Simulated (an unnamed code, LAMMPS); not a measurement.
# Molecular dynamics of amorphous trans-polyacetylene (as short chains C16H20) at 250 K (72 atoms)

Aim: follow amorphous trans-polyacetylene (as short chains C16H20) at 250 K (72 atoms) for a short time with forces from DFT, then look at structure and electrons in the last frame.

Main program and level: unnamed code; Kohn-Sham DFT, r2SCAN+D3(BJ), PAW (set soft_2), plane waves.

## 1. The starting structure

The cell holds 72 atoms: 32 C and 40 H. Cell: a = 8.686 Å, b = 8.686 Å, c = 8.686 Å, α = 90.0°, β = 90.0°, γ = 90.0°. 2 trans-polyacetylene chains of 7 units with methyl end groups placed at random, at 1.08 g/cm³; overlaps pushed apart, then 20 ps at 800 K with MMFF94 bonds, angles, torsions, charges and radii (Halgren, J. Comput. Chem. 17, 490 (1996)) in harmonic and 12-6 forms. Snapshot after 30 ps at 250 K and fixed volume.

Before any run, some limits are plain. The network of contacts between molecules at the start is that of the classical potential that made the cell. The density was typed from a rule of thumb and may lie off the real one at this temperature.

## 2. The classical run that made the cell

A classical potential supplies the starting structure, since it reaches far longer times than DFT.

This step: classical MD, MMFF94 bonds, angles, torsions, charges and radii (Halgren, J. Comput. Chem. 17, 490 (1996)) in harmonic and 12-6 forms; charges of ions scaled by 0.8 (LAMMPS 22 Jul 2025 - Update 4).

File in.lmp:

```
# amorphous trans-polyacetylene
units real
atom_style full
boundary p p p
bond_style harmonic
angle_style harmonic
dihedral_style opls
improper_style harmonic
special_bonds lj 0 0 0.5 coul 0 0 0.75
read_data data.lmp
neigh_modify delay 0 every 1 check yes one 4000
comm_modify cutoff 12.0
timestep 0.5
thermo_style custom step time temp pe press density
thermo_modify norm yes
# push overlapping molecules apart
pair_style soft 2.6
pair_coeff * * 0.0
variable a equal ramp(1,60)
fix ad all adapt 1 pair soft a * * v_a
velocity all create 800 515965 mom yes dist gaussian
fix lim all nve/limit 0.03
fix lan all langevin 800 800 50 515966 zero yes
thermo 1000
run 3000 post no
unfix ad
pair_style lj/cut/coul/long 7.8
pair_modify mix arithmetic tail yes
pair_coeff 1 1 0.0678 3.3680   # C
pair_coeff 2 2 0.0678 3.5860   # C
pair_coeff 3 3 0.0216 2.5400   # H
kspace_style pppm 1.0e-4
thermo 100
minimize 1e-5 1e-3 300 3000
# [... 15 lines left out ...]
compute msd all msd com yes
thermo 7500
fix md all nvt temp 250 250 100
run 30000 post no
print "== T250: mean square displacement over the hold $(c_msd[4]:%.2f) A^2"
unfix md
uncompute msd
write_dump all custom T250.dump id type xs ys zs modify sort id
```

On the command line:

```
$ lmp -in in.lmp -log none -nocite
```

What it wrote:

```text
LAMMPS (22 Jul 2025 - Update 4)
Reading data file ...
  orthogonal box = (0 0 0) to (8.68621 8.68621 8.68621)
  72 atoms
  orthogonal box = (0 0 0) to (8.68621 8.68621 8.68621)
  70 bonds
  108 angles
  128 dihedrals
  28 impropers
WARNING: Bond/angle/dihedral extent > half of periodic box length
   Step          Time           Temp          PotEng         Press         Density
         0   0              800            0.73422185    -1137.7274      1.0759986
      1000   500            601.24935      2.3704065      55618.891      1.0759986
      2000   1000           612.03233      1.9894962      37620.147      1.0759986
[... 44 lines left out ...]
WARNING: Bond/angle/dihedral extent > half of periodic box length
   Step          Time           Temp          PotEng         Press         Density
[... 2 lines left out ...]
     52500   51500          262.45097      0.4581875      19749.523      1.0759986
     60000   59000          249.76608      0.41397372     28213.407      1.0759986
     67500   66500          217.89771      0.30975905     29561.346      1.0759986
     72000   71000          277.79038      0.40997145     23950.378      1.0759986
WARNING: Bond/angle/dihedral extent > half of periodic box length
== T250: mean square displacement over the hold 0.39 A^2
```

The input also reads data.lmp (atoms, bonds and types; not printed here).

## 3. Single point at the start

A single point comes first, to see the forces before anything moves.

File input.yaml:

```yaml
crystal:
  lattice:
    - [8.68621, 0.0, 0.0]
    - [0.0, 8.68621, 0.0]
    - [0.0, 0.0, 8.68621]
  atoms:
    - { symbol: C, position: [0.93056, 0.65677, 0.0231] }
    - { symbol: C, position: [0.84136, 0.80186, 0.00079] }
    - { symbol: C, position: [0.73877, 0.84035, 0.10827] }
    - { symbol: C, position: [0.62677, 0.95247, 0.07883] }
    - { symbol: C, position: [0.52856, 0.00466, 0.18558] }
    - { symbol: C, position: [0.40604, 0.10898, 0.15965] }
    - { symbol: C, position: [0.33704, 0.17752, 0.28139] }
    - { symbol: C, position: [0.24575, 0.31168, 0.26728] }
    - { symbol: C, position: [0.19495, 0.38088, 0.39696] }
    - { symbol: C, position: [0.08764, 0.50392, 0.39172] }
    - { symbol: C, position: [0.02697, 0.56207, 0.52047] }
    - { symbol: C, position: [0.91912, 0.68393, 0.49562] }
    - { symbol: C, position: [0.81785, 0.72269, 0.60421] }
    - { symbol: C, position: [0.71447, 0.85225, 0.58145] }
    - { symbol: C, position: [0.59712, 0.88316, 0.67223] }
    - { symbol: C, position: [0.4962, 0.01833, 0.64837] }
    - { symbol: H, position: [0.9628, 0.59011, 0.92578] }
    - { symbol: H, position: [0.87113, 0.57972, 0.1001] }
    - { symbol: H, position: [0.03572, 0.68856, 0.08119] }
    - { symbol: H, position: [0.84822, 0.87078, 0.89631] }
    - { symbol: H, position: [0.72583, 0.77837, 0.21637] }
    - { symbol: H, position: [0.63168, 0.99508, 0.96077] }
    - { symbol: H, position: [0.54346, 0.96898, 0.30198] }
    - { symbol: H, position: [0.38762, 0.15628, 0.04771] }
    - { symbol: H, position: [0.35142, 0.14303, 0.40171] }
    - { symbol: H, position: [0.21591, 0.34704, 0.15048] }
    - { symbol: H, position: [0.22536, 0.34996, 0.51278] }
    - { symbol: H, position: [0.06209, 0.55477, 0.27972] }
    - { symbol: H, position: [0.03228, 0.50013, 0.62973] }
    - { symbol: H, position: [0.92157, 0.73862, 0.38705] }
    - { symbol: H, position: [0.78572, 0.64972, 0.70644] }
    - { symbol: H, position: [0.72192, 0.9319, 0.4849] }
    - { symbol: H, position: [0.56918, 0.80574, 0.77008] }
    - { symbol: H, position: [0.55336, 0.11916, 0.59601] }
    - { symbol: H, position: [0.4468, 0.05411, 0.7612] }
    - { symbol: H, position: [0.3992, 0.9969, 0.57591] }
    - { symbol: C, position: [0.51893, 0.60586, 0.40088] }
    - { symbol: C, position: [0.49645, 0.54484, 0.56024] }
    - { symbol: C, position: [0.58947, 0.44762, 0.63894] }
    - { symbol: C, position: [0.56072, 0.39607, 0.78745] }
    - { symbol: C, position: [0.68275, 0.34705, 0.86783] }
    - { symbol: C, position: [0.68846, 0.34208, 0.03435] }
    - { symbol: C, position: [0.80102, 0.26555, 0.10555] }
    - { symbol: C, position: [0.7988, 0.259, 0.27324] }
    - { symbol: C, position: [0.89084, 0.15736, 0.34779] }
    - { symbol: C, position: [0.92615, 0.14334, 0.51163] }
    - { symbol: C, position: [0.04556, 0.0583, 0.55923] }
    - { symbol: C, position: [0.08397, 0.0294, 0.71745] }
    - { symbol: C, position: [0.16202, 0.89974, 0.7359] }
    - { symbol: C, position: [0.21082, 0.85691, 0.89038] }
    - { symbol: C, position: [0.28536, 0.72767, 0.91795] }
    - { symbol: C, position: [0.34353, 0.68927, 0.06742] }
    - { symbol: H, position: [0.63521, 0.61832, 0.37597] }
    - { symbol: H, position: [0.46958, 0.53265, 0.31196] }
    - { symbol: H, position: [0.4607, 0.71376, 0.39227] }
    - { symbol: H, position: [0.39822, 0.58454, 0.6177] }
    - { symbol: H, position: [0.68752, 0.41072, 0.57445] }
    - { symbol: H, position: [0.4653, 0.43144, 0.85208] }
    - { symbol: H, position: [0.79689, 0.33425, 0.81149] }
    - { symbol: H, position: [0.59367, 0.39085, 0.08539] }
    - { symbol: H, position: [0.88418, 0.20027, 0.04887] }
    - { symbol: H, position: [0.72034, 0.33164, 0.33802] }
    - { symbol: H, position: [0.94195, 0.07417, 0.27076] }
    - { symbol: H, position: [0.85101, 0.19238, 0.59665] }
    - { symbol: H, position: [0.12123, 0.00475, 0.4719] }
    - { symbol: H, position: [0.04396, 0.11137, 0.80338] }
    - { symbol: H, position: [0.18769, 0.81316, 0.64948] }
    - { symbol: H, position: [0.19815, 0.94102, 0.99036] }
    - { symbol: H, position: [0.29083, 0.6458, 0.82849] }
    - { symbol: H, position: [0.32218, 0.7678, 0.16404] }
    - { symbol: H, position: [0.47208, 0.68018, 0.06399] }
    - { symbol: H, position: [0.29736, 0.57202, 0.08875] }
kpoints:
  mp_grid: { grid: [1, 1, 1] }
hamiltonian:
  xc: r2scan
  dispersion: d3bj
scf:
  occupations: { method: gaussian, width: 0.05 }
output:
  forces: true
```

On the command line:

```
$ dft run input.yaml --threads 4 --pin off --max-ram 8192MiB --backend cpu --events-out ev --progress --plain --runs-dir out
```

What it wrote:

```text
Warning: the engine holds no damping parameters fitted to this dispersion correction and functional, so the run takes those fitted to r2scan beside the three-body term, which d3bj leaves out (hamiltonian.dispersion, under Limitations)
Engine: dft, x86_64-unknown-linux-gnu
Pseudopotentials: kind: paw
Pseudopotential: C, paw, valence charge 4, recommended cutoff 500 eV (meta_gga), C.paw
Pseudopotential: H, paw, valence charge 1, recommended cutoff 500 eV (meta_gga), H.paw
[... 6 lines on functional and potentials left out ...]
Crystal: 72 atoms, lattice volume = 655.377 Å³
Basis set: ecut = 500 eV, 16663 PW (Γ), exchange–correlation on 256×256×256 points (64 copies of the dense FFT grid, shifted against one another)
Bands: 156, of which v1, the nominal top of the filled ones, is band 84 counted from 1 (83 counted from 0)
Symmetry: 1 space group operations
Space group: P1 (ITA 1), of the structure as read, at distance tolerance 8.7e-5 Å
k-points: 1
[... 6 lines on functional and potentials left out ...]
Initial density: superposition of atomic densities (neutral atoms: chi_scale 0, normalization atom), corrected by the library's trained network
Initial wavefunctions: pseudopotential atomic-orbital guess
Functional: x = r2scan, c = r2scan; τ floored in thin density (d = 2e-4 eV/Å³)
SCF iter   1: F=—  HF=-8691.462908 eV  |F-HF|=—  |Δ(HF+E_count)|=         —  Δρ=7.25e-3  dr2=2.76e-1  dr2_τ=7.16e0  ethr=1.77e-3  ⟨swp⟩=6.0  Hψ=729  notcnv=0  defer=31
preconditioner: auto → Resta (q_TF=auto, 2.175 Å⁻¹)  ε∞=2.4  [insulator: Δε(μ)=1.732 eV  Ē_g=15.991 eV  σ=0.050 eV  W_gap=1.00  n_scr=122 (ndim 8)  ℏωp=18.8 eV  f_vac=0.123  D(μ)=0.00/eV (n_scr^D=0)  ε∞_Penn≈2.4]
SCF iter   2: F=—  HF=-8690.628785 eV  |F-HF|=—  |Δ(HF+E_count)|=   8.34e-1  Δρ=4.30e-3  dr2=7.04e-2  dr2_τ=4.29e-3  ethr=1.64e-4  ⟨swp⟩=2.0  Hψ=268  notcnv=0  defer=68
SCF iter   3: F=—  HF=-8690.626562 eV  |F-HF|=—  |Δ(HF+E_count)|=   2.22e-3  Δρ=1.34e-3  dr2=1.62e-2  dr2_τ=2.72e-3  ethr=4.19e-5  ⟨swp⟩=2.0  Hψ=157  notcnv=0  defer=9
automatic band count: iteration 3 solves 97 bands in place of 156: the levels show a gap, and the empty bands left out lie too high to hold charge; the band table lists the bands solved (type scf.n_extra_bands for more)
SCF iter   4: F=—  HF=-8690.625877 eV  |F-HF|=—  |Δ(HF+E_count)|=   6.85e-4  Δρ=3.90e-4  dr2=1.26e-3  dr2_τ=1.13e-4  ethr=9.63e-6  ⟨swp⟩=2.0  Hψ=162  notcnv=0  defer=9
SCF iter   5: F=—  HF=-8690.626660 eV  |F-HF|=—  |Δ(HF+E_count)|=   7.83e-4  Δρ=1.69e-4  dr2=3.13e-4  dr2_τ=2.98e-5  ethr=7.52e-7  ⟨swp⟩=2.0  Hψ=163  notcnv=0  defer=9
SCF iter   6: F=—  HF=-8690.626921 eV  |F-HF|=—  |Δ(HF+E_count)|=   2.61e-4  Δρ=6.50e-5  dr2=5.24e-5  dr2_τ=4.98e-6  ethr=1.87e-7  ⟨swp⟩=2.0  Hψ=160  notcnv=0  defer=9
SCF iter   7: F=—  HF=-8690.627747 eV  |F-HF|=—  |Δ(HF+E_count)|=   8.26e-4  Δρ=2.72e-5  dr2=7.17e-6  dr2_τ=7.08e-7  ethr=3.12e-8  ⟨swp⟩=2.0  Hψ=170  notcnv=0  defer=9
SCF iter   8: F=—  HF=-8690.627757 eV  |F-HF|=—  |Δ(HF+E_count)|=   1.06e-5  Δρ=1.11e-5  dr2=1.16e-6  dr2_τ=1.08e-7  ethr=4.27e-9  ⟨swp⟩=2.0  Hψ=170  notcnv=0  defer=9
SCF iter   9: F=—  HF=-8690.627760 eV  |F-HF|=—  |Δ(HF+E_count)|=   2.59e-6  Δρ=5.22e-6  dr2=2.63e-7  dr2_τ=2.81e-8  ethr=6.91e-10  ⟨swp⟩=2.0  Hψ=172  notcnv=0  defer=9
SCF iter  10: F=-8690.627760 eV  HF=-8690.627760 eV  |F-HF|=5.18e-8  |Δ(HF+E_count)|=   2.21e-7  Δρ=1.68e-6  dr2=2.41e-8  dr2_τ=2.56e-9  ethr=5.95e-11  ⟨swp⟩=4.0  Hψ=335  notcnv=0
SCF 1 converged in 10 iterations: F = -8690.627760 eV  dr2 = 2.41e-8
  greatest PAW one-centre occupation: 0.704 electrons in one spin orbital (limit 2), on the C atom at site 50 (counted from 0), in its partial waves of l = 0
SCF converged after 10 iterations
Free energy (F): -8690.627760 eV
Harris-Foulkes:  -8690.627760 eV  (|F-HF|=5.18e-8)
Internal energy: -8690.627760 eV  (E = F + TS)
E sigma→0 (E₀):  -8690.627760 eV
Fermi energy:    2.051961 eV
--- Per-component energies (eV) ---
  E_band       = -1163.361650
  E_kinetic    = 3474.924874
  E_local      = -8761.794483  (includes V_loc(G=0)·N_el)
  E_nonlocal   = 941.891368
  E_hartree    = 2946.480426
  E_xc         = -1875.880824
  E_vxc        = -2610.669977  (∫ρ·V_xc dr)
  E_paw        = -3254.054021  (= ΣΔE_a)
  E_vpaw       = -249.649760  (= ΣTr[D̂ρ^β])
  E_aug_tail   = -0.019750  (compensation charges beyond the density's cutoff)
  E_vtau       = 148.996536  (kinetic-family band-sum trace: ∫τ·v_τ [+ j·A + Jᵃ·Aᵃ] dr)
  E_ewald      = -2158.987974
  E_disp       = -2.394617  (pairwise vdW)
  E_core_change = -0.792760  (= ΣΔE_core)
  E_smearing   = -0.000000  (= −TS)
  E_closure    = -0.000000  (closes the sum)
  Σ components = -8690.627760   (vs F -8690.627760, Δ=0.00e0)
--- Forces (eV/Å), atoms counted from 1 ---
  atom   1  C      0.25841143     0.77680522     0.91563207
  atom   2  C      0.17005350    -1.31329018    -0.32910619
  atom   3  C     -0.32085494    -0.03752178     0.29685460
  atom   4  C      0.26878122     0.71395943    -0.61624435
  atom   5  C     -1.01271304     0.13056688    -0.72078616
  atom   6  C      1.08939046    -0.05915897     1.07943775
  atom   7  C     -0.43732384     0.75765983     0.11741855
  atom   8  C      0.22318962    -1.19021795     0.25847323
  atom   9  C     -1.24657218     1.22181724    -0.78669192
  atom  10  C      2.02300855    -0.79644515    -0.57893918
  atom  11  C     -1.68957866     0.48149184    -0.56719139
  atom  12  C      0.80370571    -1.32704261     2.01164088
  atom  13  C     -2.21416224     1.12884748     0.60051685
  atom  14  C      0.73602905    -0.64148397    -0.43699144
[...]
atom  71  H     -0.63095735    -0.26522045     0.03051274
  atom  72  H      0.46405227     0.38304620     0.66022617
  max |Σ_I F_I| component: 1.10e-4 eV/Å
```

Elapsed: 5.8 s, on 4 threads of Intel Xeon 6975P-C (Granite Rapids), shared host; peak memory 1.7 GiB; 22 s of CPU time.

Notices of the run: dispersion damping borrowed.

Read from the output:

| Quantity | Value |
| --- | --- |
| free energy | -8690.6278 eV |
| free energy per atom | -120.7032 eV/atom |
| SCF cycles | 10 |
| r.m.s. force component | 0.8972 eV/Å |
| longest force | 3.927 eV/Å |
| Fermi energy | 2.052 eV |

The r.m.s. force component of 0.90 eV/Å sets the starting point.

Neighbours are counted within 1.34 Å (H-C), 1.85 Å (C-C).

Length of the force by element and coordination:

```
element  coordination  atoms  mean length of the force (eV/Å)  spread  least  most
      C           all     32                             1.82   0.932  0.388  3.93
      C             3     28                             1.83   0.981  0.388  3.93
      C             4      4                             1.77   0.450   1.23  2.44
      H           all     40                            0.870   0.480  0.298  2.50
```

(Continued in part 2 of 4.)

[Logs are printed without paths, hosts, clocks, repeated set-up lines and the standing remarks that a program may print on its own settings, such as how far it seeks lower states.]

[Hosts, paths, dates, database ids (printed as entryN), source tags and the programs' standing remarks are cut or masked in the printed files.]

[The MMFF94 radii named for the starting cell were scaled by 0.96; in molecules described by MMFF94, hydrogen bound to N, O or S took a small fixed 12-6 site in their place.]
